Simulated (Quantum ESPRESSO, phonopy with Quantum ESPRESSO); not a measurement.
## NaH (Fm-3m): phonons against volume

Which modes of NaH drive its thermal expansion?

Method: DFT PBEsol, scalar-relativistic, plane waves, GBRV ultrasoft pseudopotentials, in Quantum ESPRESSO 7.5.

This is a report of a sequence of runs, with most program output left out.

**1. Starting point**

It takes space group Fm-3m (No. 225, cubic). Conventional cell: a = 4.880 Å, b = 4.880 Å, c = 4.880 Å, α = 90.00°, β = 90.00°, γ = 90.00°. Nearest to Na lie 6 H at 2.44 Å. Nearest to H lie 6 Na at 2.44 Å. Farther neighbours are not listed.

**2. A first coarse run**

Before spending time, one coarse run tells the gap and the pressure of the starting cell.

The input, probe.in:

```
&control
   calculation = 'scf'
   prefix = 'x'
   outdir = './tmp'
   pseudo_dir = './pseudo'
   tprnfor = .true.
   tstress = .true.
   verbosity = 'high'
/
&system
   ibrav = 0
   nat = 2
   ntyp = 2
   ecutwfc = 45.0
   ecutrho = 270.0
   occupations = 'smearing'
   smearing = 'gaussian'
   degauss = 0.01
/
&electrons
   conv_thr = 1.0d-07
   mixing_beta = 0.7
   electron_maxstep = 100
/
ATOMIC_SPECIES
 Na     22.9898  Na.upf
 H       1.0080  H.upf
CELL_PARAMETERS angstrom
     0.000000000    2.440000000    2.440000000
     2.440000000    0.000000000    2.440000000
     2.440000000    2.440000000    0.000000000
ATOMIC_POSITIONS crystal
 Na     0.000000000   0.000000000   0.000000000
 H      0.500000000   0.500000000   0.500000000
K_POINTS automatic
 6 6 6 0 0 0
```

Run with:

```bash
$ OMP_NUM_THREADS=1 mpirun -n 8 pw.x -nk 8 -in probe.in > probe.out
```

Run time: 2.6 s. Hardware: 8 MPI ranks of Intel Xeon at 2.70GHz, shared host; 18 s of CPU time.

A gap read on the k-mesh alone can miss the band edges.

Numbers from this step:

```
volume per atom   : 14.53 Å³
pressure          : -1.004 GPa
gap on the k-mesh : 3.566 eV
```

The start is under -1.0 GPa at this level and looks like an insulator or semiconductor on this mesh.

**3. Relaxation**

The vibrations must be taken about the equilibrium of this functional, not about the starting cell, so the structure is relaxed.

The input, relax.in:

```
&control
   calculation = 'vc-relax'
   prefix = 'x'
   outdir = './tmp'
   pseudo_dir = './pseudo'
   tprnfor = .true.
   tstress = .true.
   forc_conv_thr = 2.0d-05
   etot_conv_thr = 1.0d-07
   nstep = 40
/
&system
   ibrav = 0
   nat = 2
   ntyp = 2
   ecutwfc = 45.0
   ecutrho = 270.0
   occupations = 'fixed'
   nbnd = 7
/
&electrons
   conv_thr = 1.0d-11
   mixing_beta = 0.7
   electron_maxstep = 100
/
&ions
/
&cell
   press_conv_thr = 0.1
/
ATOMIC_SPECIES
 Na     22.9898  Na.upf
 H       1.0080  H.upf
CELL_PARAMETERS angstrom
     0.000000000    2.440000000    2.440000000
     2.440000000    0.000000000    2.440000000
     2.440000000    2.440000000    0.000000000
ATOMIC_POSITIONS crystal
 Na     0.000000000   0.000000000   0.000000000
 H      0.500000000   0.500000000   0.500000000
K_POINTS automatic
 8 8 8 0 0 0
```

Run with:

```bash
$ OMP_NUM_THREADS=1 mpirun -n 8 pw.x -nk 8 -in relax.in > relax.out
```

Elapsed: 11 s, on 8 MPI ranks; 87 s of CPU time.

Step by step:

```tsv
step	energy less that of the first step (eV)	largest force (eV/Å)	volume (Å³)
1	0.0000	0.0000	29.05
2	-0.0012	0.0000	28.88
3	-0.0027	0.0000	28.63
4	-0.0044	0.0000	28.25
5	-0.0056	0.0000	27.68
6	-0.0057	0.0000	27.54
7	-0.0057	0.0000	27.55
8	-0.0052	0.0000	27.55
```

```tsv
conventional cell, symmetrised	before	after	change
a (Å)	4.880	4.794	-1.8 %
b (Å)	4.880	4.794	-1.8 %
c (Å)	4.880	4.794	-1.8 %
volume (Å³/atom)	14.53	13.77	-5.2 %
```

Final coordinates:

```
CELL_PARAMETERS angstrom
0.00000 2.39705 2.39705
2.39705 0.00000 2.39705
2.39705 2.39705 0.00000
ATOMIC_POSITIONS crystal
Na 0.00000 0.00000 0.00000
H 0.50000 0.50000 0.50000
```

This step gave:

* volume per atom: 13.77 Å³
* pressure: 0.002 GPa
* gap on the k-mesh: 3.602 eV

After the last step pw.x solved the final cell once more on a basis chosen for it, which moves the energy without moving the atoms.

**4. Self-consistent run**

A tight ground state at this cell gives the energy of this member; its pressure is the stress at this cutoff, which can carry an offset from the finite basis.

The input, scf.in:

```
&control
   calculation = 'scf'
   prefix = 'x'
   outdir = './tmp'
   pseudo_dir = './pseudo'
   tprnfor = .true.
   tstress = .true.
/
&system
   ibrav = 0
   nat = 2
   ntyp = 2
   ecutwfc = 45.0
   ecutrho = 270.0
   occupations = 'fixed'
   nbnd = 7
/
&electrons
   conv_thr = 1.0d-12
   mixing_beta = 0.7
   electron_maxstep = 100
/
ATOMIC_SPECIES
 Na     22.9898  Na.upf
 H       1.0080  H.upf
CELL_PARAMETERS angstrom
     0.000000000    2.397049209    2.397049209
     2.397049209    0.000000000    2.397049209
     2.397049209    2.397049209    0.000000000
ATOMIC_POSITIONS crystal
 Na     0.000000000   0.000000000   0.000000000
 H      0.500000000   0.500000000   0.500000000
K_POINTS automatic
 8 8 8 0 0 0
```

Run with:

```bash
$ OMP_NUM_THREADS=1 mpirun -n 8 pw.x -nk 8 -in scf.in > scf.out
```

Wall time 3.4 s (8 MPI ranks).

Numbers from this step:

| Property | Result |
| --- | --- |
| pressure | 0.001 GPa |

On a basis chosen for the relaxed cell the pressure is 0.001 GPa, small enough for phonons.

**5. Zone-centre response**

In a polar crystal the Born charges and ε∞ give the long-range dipole term that a finite supercell misses. They are those of this k-mesh and were not tested on a denser one; where the gap is small they converge slowly, and the LO modes with them.

The input, ph.in:

```
phonons
&inputph
   prefix = 'x'
   outdir = './tmp'
   fildyn = 'x.dyn'
   tr2_ph = 1.0d-18
   epsil = .true.
/
0.000000000 0.000000000 0.000000000
```

scf.in is that of step 4.

Run with:

```bash
$ OMP_NUM_THREADS=1 mpirun -n 8 ph.x -nk 8 -in ph.in > ph.out
```

Run time: 27 s. Hardware: 8 MPI ranks; 3.5 min of CPU time.

This step gave:

| Quantity | Value |
| --- | --- |
| Γ frequencies | -22.4, -22.4, -22.4, 518.4, 518.4, 518.4 cm⁻¹ (negative: imaginary) |
| Γ symmetry | T_1u G_15 G_4- I, T_1u G_15 G_4- I, T_1u G_15 G_4- I, T_1u G_15 G_4- I, T_1u G_15 G_4- I, T_1u G_15 G_4- I |

ε∞:

```
3.26 0.00 0.00
0.00 3.26 0.00
0.00 0.00 3.26
```

Born charge (rows field, columns displacement), before the sum rule (e), principal values of the symmetric part by kind of site:

```tsv
atom	atoms with these values	low	middle	high	mean
Na1	1	0.9620	0.9620	0.9620	0.9620
H2	1	-0.9617	-0.9617	-0.9617	-0.9617
```

In full for Na1:

```
0.9620 0.0000 0.0000
0.0000 0.9620 0.0000
0.0000 0.0000 0.9620
```

The Born charges sum to zero within 3.1e-4 e; the rest is removed before use. Acoustic frequencies in this log differ from zero by the error of the sum rule, which ph.x does not impose. This version of ph.x has a suspected fault in its gradient-corrected response, so the tensors carry some doubt.

**6. Forces on a displaced cell**

One atom (for the harmonic constants) or a pair of atoms (for the cubic ones) is moved by a few hundredths of an ångström; the forces on all atoms give a column of force constants. The threshold is tight because the forces are small.

System of this step: NaH. Symmetry: Imm2, No. 44, orthorhombic system. Conventional cell: a = 6.780 Å, b = 9.588 Å, c = 6.780 Å, α = 90.00°, β = 90.00°, γ = 90.00°. Na has 6 H at 2.38 to 2.41 Å nearest. Nearest to Na lie 6 H at 2.40 Å. Na has 6 H at 2.40 Å nearest. Nearest to H lie 6 Na at 2.40 Å. Farther neighbours are not listed.

The input, disp-00001.in:

```
&control
   calculation = 'scf'
   prefix = 'x'
   outdir = './tmp'
   pseudo_dir = './pseudo'
   tprnfor = .true.
   disk_io = 'none'
/
&system
   ibrav = 0
   nat = 16
   ntyp = 2
   ecutwfc = 45.0
   ecutrho = 270.0
   occupations = 'fixed'
   nbnd = 42
/
&electrons
   conv_thr = 1.0d-11
   mixing_beta = 0.7
   electron_maxstep = 100
/
ATOMIC_SPECIES
 Na     22.9898  Na.upf
 H       1.0080  H.upf
CELL_PARAMETERS angstrom
     0.000000000    4.794098418    4.794098418
     4.794098418    0.000000000    4.794098418
     4.794098418    4.794098418    0.000000000
ATOMIC_POSITIONS crystal
 Na     0.002949905   0.000000000   0.000000000
 Na     0.500000000   0.000000000   0.000000000
 Na     0.000000000   0.500000000   0.000000000
 Na     0.500000000   0.500000000   0.000000000
 Na     0.000000000   0.000000000   0.500000000
 Na     0.500000000   0.000000000   0.500000000
 Na     0.000000000   0.500000000   0.500000000
 Na     0.500000000   0.500000000   0.500000000
 H      0.250000000   0.250000000   0.250000000
 H      0.750000000   0.250000000   0.250000000
 H      0.250000000   0.750000000   0.250000000
 H      0.750000000   0.750000000   0.250000000
 H      0.250000000   0.250000000   0.750000000
 H      0.750000000   0.250000000   0.750000000
 H      0.250000000   0.750000000   0.750000000
 H      0.750000000   0.750000000   0.750000000
K_POINTS automatic
 3 3 3 0 0 0
```

Run with:

```bash
$ OMP_NUM_THREADS=1 mpirun -n 4 pw.x -nk 4 -in disp-00001.in > disp-00001.out
```

Run time: 31 s. Hardware: 4 MPI ranks.

Numbers from this step:

* gap on the k-mesh: 3.651 eV

At this level the gap is 3.65 eV on the k-mesh of the self-consistent run, which can miss the band edges.

**7. A displaced supercell**

disp-00002.in, as its differences from disp-00001.in of step 6:

```diff
@@ -30,3 +30,3 @@
 ATOMIC_POSITIONS crystal
- Na     0.002949905   0.000000000   0.000000000
+ Na     0.000000000   0.000000000   0.000000000
  Na     0.500000000   0.000000000   0.000000000
@@ -38,3 +38,3 @@
  Na     0.500000000   0.500000000   0.500000000
- H      0.250000000   0.250000000   0.250000000
+ H      0.252949905   0.250000000   0.250000000
  H      0.750000000   0.250000000   0.250000000
```

Run with:

```bash
$ OMP_NUM_THREADS=1 mpirun -n 4 pw.x -nk 4 -in disp-00002.in > disp-00002.out
```

It took 37 s on 4 MPI ranks; 2.5 min of CPU time.

**8. Phonons, V/V0 1**

This step: DFT PBEsol, scalar-relativistic, plane waves, GBRV ultrasoft pseudopotentials (phonopy with Quantum ESPRESSO 4.10.0 / 7.5).

It took 38 s on 8 threads; 4.5 min of CPU time.

This step gave:

```yaml
point_group: m-3m
highest_frequency: 891.9 cm⁻¹
debye_temperature_from_the_second_moment: 953 K
lowest_frequency_on_the_path: 0 cm⁻¹
zero_point_energy: 0.1586 eV/cell
gamma_frequencies: 0, 0, 0, 520.2, 520.2, 520.2 cm⁻¹ (negative: imaginary)
```

Phonopy, LO-TO term from ph.x's tensors. Phonon branches along the path, in cm⁻¹:

```tsv
point	branch 1	branch 2	branch 3	branch 4	branch 5	branch 6
Γ	0	0	0	520	520	892
halfway	109	109	169	596	596	857
X	140	140	205	680	680	837
halfway	138	153	202	673	697	822
U	135	179	193	654	740	782
jump to K	135	179	193	654	740	782
halfway	104	125	180	564	608	862
Γ	0	0	0	520	520	892
halfway	93	93	168	554	554	884
L	125	125	240	586	586	876
halfway	132	155	217	625	675	824
W	156	180	180	688	748	748
halfway	148	154	199	684	697	809
X	140	140	205	680	680	837
```

Harmonic. Thermo, by row:

```tsv
T (K)	F_vib (meV/atom)	S (J/mol-atom/K)	C_V (J/mol-atom/K)
0	79.29	0	0
50	79.14	1.263	3.478
100	77.43	5.445	8.526
150	73.55	9.442	11.22
200	67.72	12.99	13.49
250	60.14	16.22	15.53
300	50.95	19.21	17.23
350	40.27	21.97	18.61
400	28.21	24.53	19.7
450	14.88	26.9	20.55
500	0.36	29.11	21.23
550	-15.26	31.16	21.78
600	-31.91	33.07	22.21
650	-49.52	34.86	22.57
700	-68.02	36.55	22.86
750	-87.38	38.13	23.11
800	-107.5	39.63	23.31
850	-128.4	41.05	23.48
900	-150.1	42.4	23.63
950	-172.4	43.68	23.76
1000	-195.3	44.9	23.87
```

The modes has structure finer than the step of the table below, so its rows give means over 50 cm⁻¹, whole bins alone (the curve runs from -10 to 928 cm⁻¹). Peaks (cm⁻¹: height): H 603.7: 0.0138, 833.9: 0.0111; Na 131.6: 0.0418, 202.4: 0.0281.

Phonopy on the run's constants, 21x21x21 mesh, Gaussian sigma 6.7 cm⁻¹. Modes against wavenumber; means over each step; values in 1/cm⁻¹/cell:

```tsv
wavenumber (cm⁻¹)	H	Na
50	4.5e-5	0.00140
100	1.4e-4	0.0131
150	1.2e-4	0.0264
200	6.6e-5	0.0172
250	2.1e-6	0.00151
300	0	0
350	0	0
400	0	0
450	0	0
500	2.2e-4	7.8e-6
550	0.00512	9.9e-5
600	0.0129	7.4e-5
650	0.0130	4.9e-5
700	0.00701	1.6e-5
750	0.00237	2.7e-7
800	0.00652	4.7e-6
850	0.0105	7.9e-5
900	0.00204	4.8e-5
```

No LO-TO term. The modes at Γ (shares of kinetic energy by element, %):

```tsv
mode	frequency (cm⁻¹)	symmetry	Na %	H %
1	0.0	T1u	96	4
2	0.0	T1u	96	4
3	0.0	T1u	96	4
4	520.2	T1u	4	96
5	520.2	T1u	4	96
6	520.2	T1u	4	96
```

Displacements in mode 4 (520.2 cm⁻¹), the largest set to 1:
```
Na1  0.00  0.00 -0.04
H2   0.00  0.00  1.00
```

No mode is imaginary beyond numerical noise along the path.

The time given is that of the 2 pw.x runs on displaced cells behind this step.

**9. Ground state at this cell, V/V0 1.015**

This step: DFT PBEsol, scalar-relativistic, plane waves, GBRV ultrasoft pseudopotentials (Quantum ESPRESSO 7.5).

System of this step: NaH. Symmetry: Fm-3m, No. 225, cubic system. Conventional cell: a = 4.818 Å, b = 4.818 Å, c = 4.818 Å, α = 90.00°, β = 90.00°, γ = 90.00°. Na has 6 H at 2.41 Å nearest. Nearest to H lie 6 Na at 2.41 Å. Farther neighbours are not listed.

Edit scf.in of step 5 so:

```diff
@@ -26,5 +26,5 @@
 CELL_PARAMETERS angstrom
-     0.000000000    2.397049209    2.397049209
-     2.397049209    0.000000000    2.397049209
-     2.397049209    2.397049209    0.000000000
+     0.000000000    2.408975023    2.408975023
+     2.408975023    0.000000000    2.408975023
+     2.408975023    2.408975023    0.000000000
 ATOMIC_POSITIONS crystal
```

Run with:

```bash
$ OMP_NUM_THREADS=1 mpirun -n 8 pw.x -nk 8 -in scf.in > scf.out
```

The job ended after 3.4 s (8 MPI ranks; 24 s of CPU time).

At this level the gap is 3.58 eV on the k-mesh of the self-consistent run, which can miss the band edges.

**10. Born charges and dielectric tensor**

ph.in is that of step 5.

scf.in is that of step 9.

Run with:

```bash
$ OMP_NUM_THREADS=1 mpirun -n 8 ph.x -nk 8 -in ph.in > ph.out
```

Run time: 26 s. Hardware: 8 MPI ranks; 3.5 min of CPU time.

The Born charges sum to zero within 3.1e-4 e; the rest is removed before use. Acoustic frequencies in this log differ from zero by the error of the sum rule, which ph.x does not impose. This version of ph.x has a suspected fault in its gradient-corrected response, so the tensors carry some doubt.

**11. A displaced supercell**

System of this step: NaH. It takes space group Imm2 (No. 44, orthorhombic). Conventional cell: a = 6.814 Å, b = 9.636 Å, c = 6.814 Å, α = 90.00°, β = 90.00°, γ = 90.00°. Nearest to Na lie 6 H at 2.39 to 2.42 Å. Nearest to Na lie 6 H at 2.41 Å. Nearest to H lie 6 Na at 2.41 Å. Farther neighbours are not listed.

Edit disp-00001.in of step 6 so:

```diff
@@ -26,7 +26,7 @@
 CELL_PARAMETERS angstrom
-     0.000000000    4.794098418    4.794098418
-     4.794098418    0.000000000    4.794098418
-     4.794098418    4.794098418    0.000000000
+     0.000000000    4.817950047    4.817950047
+     4.817950047    0.000000000    4.817950047
+     4.817950047    4.817950047    0.000000000
 ATOMIC_POSITIONS crystal
- Na     0.002949905   0.000000000   0.000000000
+ Na     0.002935301   0.000000000   0.000000000
  Na     0.500000000   0.000000000   0.000000000
```

Run with:

```bash
$ OMP_NUM_THREADS=1 mpirun -n 4 pw.x -nk 4 -in disp-00001.in > disp-00001.out
```

Wall time 31 s (4 MPI ranks); 2.1 min of CPU time.

**12. Phonons, V/V0 1.015**

This step: DFT PBEsol, scalar-relativistic, plane waves, GBRV ultrasoft pseudopotentials (phonopy with Quantum ESPRESSO 4.10.0 / 7.5).

The job ended after 32 s (8 threads; 4.2 min of CPU time).

Phonopy, LO-TO term from ph.x's tensors. Phonon branches along the path, in cm⁻¹:

```tsv
point	branch 1	branch 2	branch 3	branch 4	branch 5	branch 6
Γ	0	0	0	506	506	882
halfway	108	108	165	582	582	847
X	138	138	201	667	667	826
halfway	136	151	198	660	685	811
U	132	177	189	642	728	770
jump to K	132	177	189	642	728	770
halfway	102	124	177	550	595	851
Γ	0	0	0	506	506	882
halfway	91	91	166	540	540	874
L	122	122	236	573	573	866
halfway	129	152	214	612	662	813
W	153	177	177	676	736	736
halfway	146	152	195	672	685	798
X	138	138	201	667	667	826
```

No mode is imaginary beyond numerical noise along the path. The highest zone-centre mode (no LO–TO term) moved by -2.8 % for a volume change of +1.5 %.

The time given is that of the 2 pw.x runs on displaced cells behind this step.

**13. Self-consistent run, V/V0 0.985**

This step: DFT PBEsol, scalar-relativistic, plane waves, GBRV ultrasoft pseudopotentials (Quantum ESPRESSO 7.5).

System of this step: NaH. Symmetry: Fm-3m, No. 225, cubic system. The conventional cell has a = 4.770 Å, b = 4.770 Å, c = 4.770 Å, α = 90.00°, β = 90.00°, γ = 90.00°. Na has 6 H at 2.39 Å nearest. H has 6 Na at 2.39 Å nearest. Farther neighbours are not listed.

Edit scf.in of step 10 so:

```diff
@@ -26,5 +26,5 @@
 CELL_PARAMETERS angstrom
-     0.000000000    2.408975023    2.408975023
-     2.408975023    0.000000000    2.408975023
-     2.408975023    2.408975023    0.000000000
+     0.000000000    2.385003532    2.385003532
+     2.385003532    0.000000000    2.385003532
+     2.385003532    2.385003532    0.000000000
 ATOMIC_POSITIONS crystal
```

Run with:

```bash
$ OMP_NUM_THREADS=1 mpirun -n 8 pw.x -nk 8 -in scf.in > scf.out
```

The job ended after 3.4 s (8 MPI ranks; 24 s of CPU time).

The run ends at a pressure of 0.38 GPa.

**14. Born charges and dielectric tensor**

ph.in is that of step 10.

scf.in is that of step 13.

Run with:

```bash
$ OMP_NUM_THREADS=1 mpirun -n 8 ph.x -nk 8 -in ph.in > ph.out
```

Run time: 23 s. Hardware: 8 MPI ranks.

ε∞:

```
3.26 0.00 0.00
0.00 3.26 0.00
0.00 0.00 3.26
```

The Born charges sum to zero within 3.2e-4 e; the rest is removed before use. Acoustic frequencies in this log differ from zero by the error of the sum rule, which ph.x does not impose. This version of ph.x has a suspected fault in its gradient-corrected response, so the tensors carry some doubt.

**15. Forces on a displaced cell**

System of this step: NaH. It takes space group Imm2 (No. 44, orthorhombic). Conventional cell: a = 6.746 Å, b = 9.540 Å, c = 6.746 Å, α = 90.00°, β = 90.00°, γ = 90.00°. Na has 6 H at 2.37 to 2.40 Å nearest. Nearest to Na lie 6 H at 2.39 Å. Nearest to H lie 6 Na at 2.39 Å. Farther neighbours are not listed.

Edit disp-00001.in of step 11 so:

```diff
@@ -26,7 +26,7 @@
 CELL_PARAMETERS angstrom
-     0.000000000    4.817950047    4.817950047
-     4.817950047    0.000000000    4.817950047
-     4.817950047    4.817950047    0.000000000
+     0.000000000    4.770007065    4.770007065
+     4.770007065    0.000000000    4.770007065
+     4.770007065    4.770007065    0.000000000
 ATOMIC_POSITIONS crystal
- Na     0.002935301   0.000000000   0.000000000
+ Na     0.002964804   0.000000000   0.000000000
  Na     0.500000000   0.000000000   0.000000000
```

Run with:

```bash
$ OMP_NUM_THREADS=1 mpirun -n 4 pw.x -nk 4 -in disp-00001.in > disp-00001.out
```

Run time: 30 s. Hardware: 4 MPI ranks; 1.9 min of CPU time.

**16. Lattice dynamics at this volume, V/V0 0.985**

This step: DFT PBEsol, scalar-relativistic, plane waves, GBRV ultrasoft pseudopotentials (phonopy with Quantum ESPRESSO 4.10.0 / 7.5).

Run time: 37 s. Hardware: 8 threads.

Phonopy, LO-TO term from ph.x's tensors. The phonon branches at the labelled points (cm⁻¹):

```tsv
point	branch 1	branch 2	branch 3	branch 4	branch 5	branch 6
Γ	0	0	0	535	535	902
halfway	110	110	173	610	610	868
X	141	141	209	692	692	848
halfway	140	155	206	686	710	833
U	137	182	196	667	752	793
jump to K	137	182	196	667	752	793
halfway	108	126	183	578	622	872
Γ	0	0	0	535	535	902
halfway	95	95	170	568	568	895
L	128	128	242	600	600	886
halfway	135	158	220	638	687	835
W	159	183	183	701	760	760
halfway	150	156	203	697	710	820
X	141	141	209	692	692	848
```

No mode is imaginary beyond numerical noise along the path. The highest zone-centre mode (no LO–TO term) moved by +2.9 % for a volume change of -1.5 %.

The time given is that of the 2 pw.x runs on displaced cells behind this step.

**17. Self-consistent run, V/V0 1.03**

This step: DFT PBEsol, scalar-relativistic, plane waves, GBRV ultrasoft pseudopotentials (Quantum ESPRESSO 7.5).

System of this step: NaH. It takes space group Fm-3m (No. 225, cubic). The conventional cell has a = 4.842 Å, b = 4.842 Å, c = 4.842 Å, α = 90.00°, β = 90.00°, γ = 90.00°. Na has 6 H at 2.42 Å nearest. Nearest to H lie 6 Na at 2.42 Å. Farther neighbours are not listed.

Edit scf.in of step 14 so:

```diff
@@ -26,5 +26,5 @@
 CELL_PARAMETERS angstrom
-     0.000000000    2.385003532    2.385003532
-     2.385003532    0.000000000    2.385003532
-     2.385003532    2.385003532    0.000000000
+     0.000000000    2.420783913    2.420783913
+     2.420783913    0.000000000    2.420783913
+     2.420783913    2.420783913    0.000000000
 ATOMIC_POSITIONS crystal
```

Run with:

```bash
$ OMP_NUM_THREADS=1 mpirun -n 8 pw.x -nk 8 -in scf.in > scf.out
```

Elapsed: 3.9 s, on 8 MPI ranks.

The run ends at a pressure of -0.67 GPa.

**18. Zone-centre response**

ph.in is that of step 14.

scf.in is that of step 17.

Run with:

```bash
$ OMP_NUM_THREADS=1 mpirun -n 8 ph.x -nk 8 -in ph.in > ph.out
```

The job ended after 23 s (8 MPI ranks; 3 min of CPU time).

The Born charges sum to zero within 3.2e-4 e; the rest is removed before use. Acoustic frequencies in this log differ from zero by the error of the sum rule, which ph.x does not impose. This version of ph.x has a suspected fault in its gradient-corrected response, so the tensors carry some doubt.

(Continued in part 2 of 2.)

[Logs are printed without paths, hosts, clocks, repeated set-up lines and the standing remarks that a program may print on its own settings, such as how far it seeks lower states.]

[Hosts, paths, dates, database ids (printed as entryN), source tags and the programs' standing remarks are cut or masked in the printed files.]

[A step with changed settings may run another functional than the one named; its input shows which.]

[Of the runs on displaced cells, only some may be shown.]
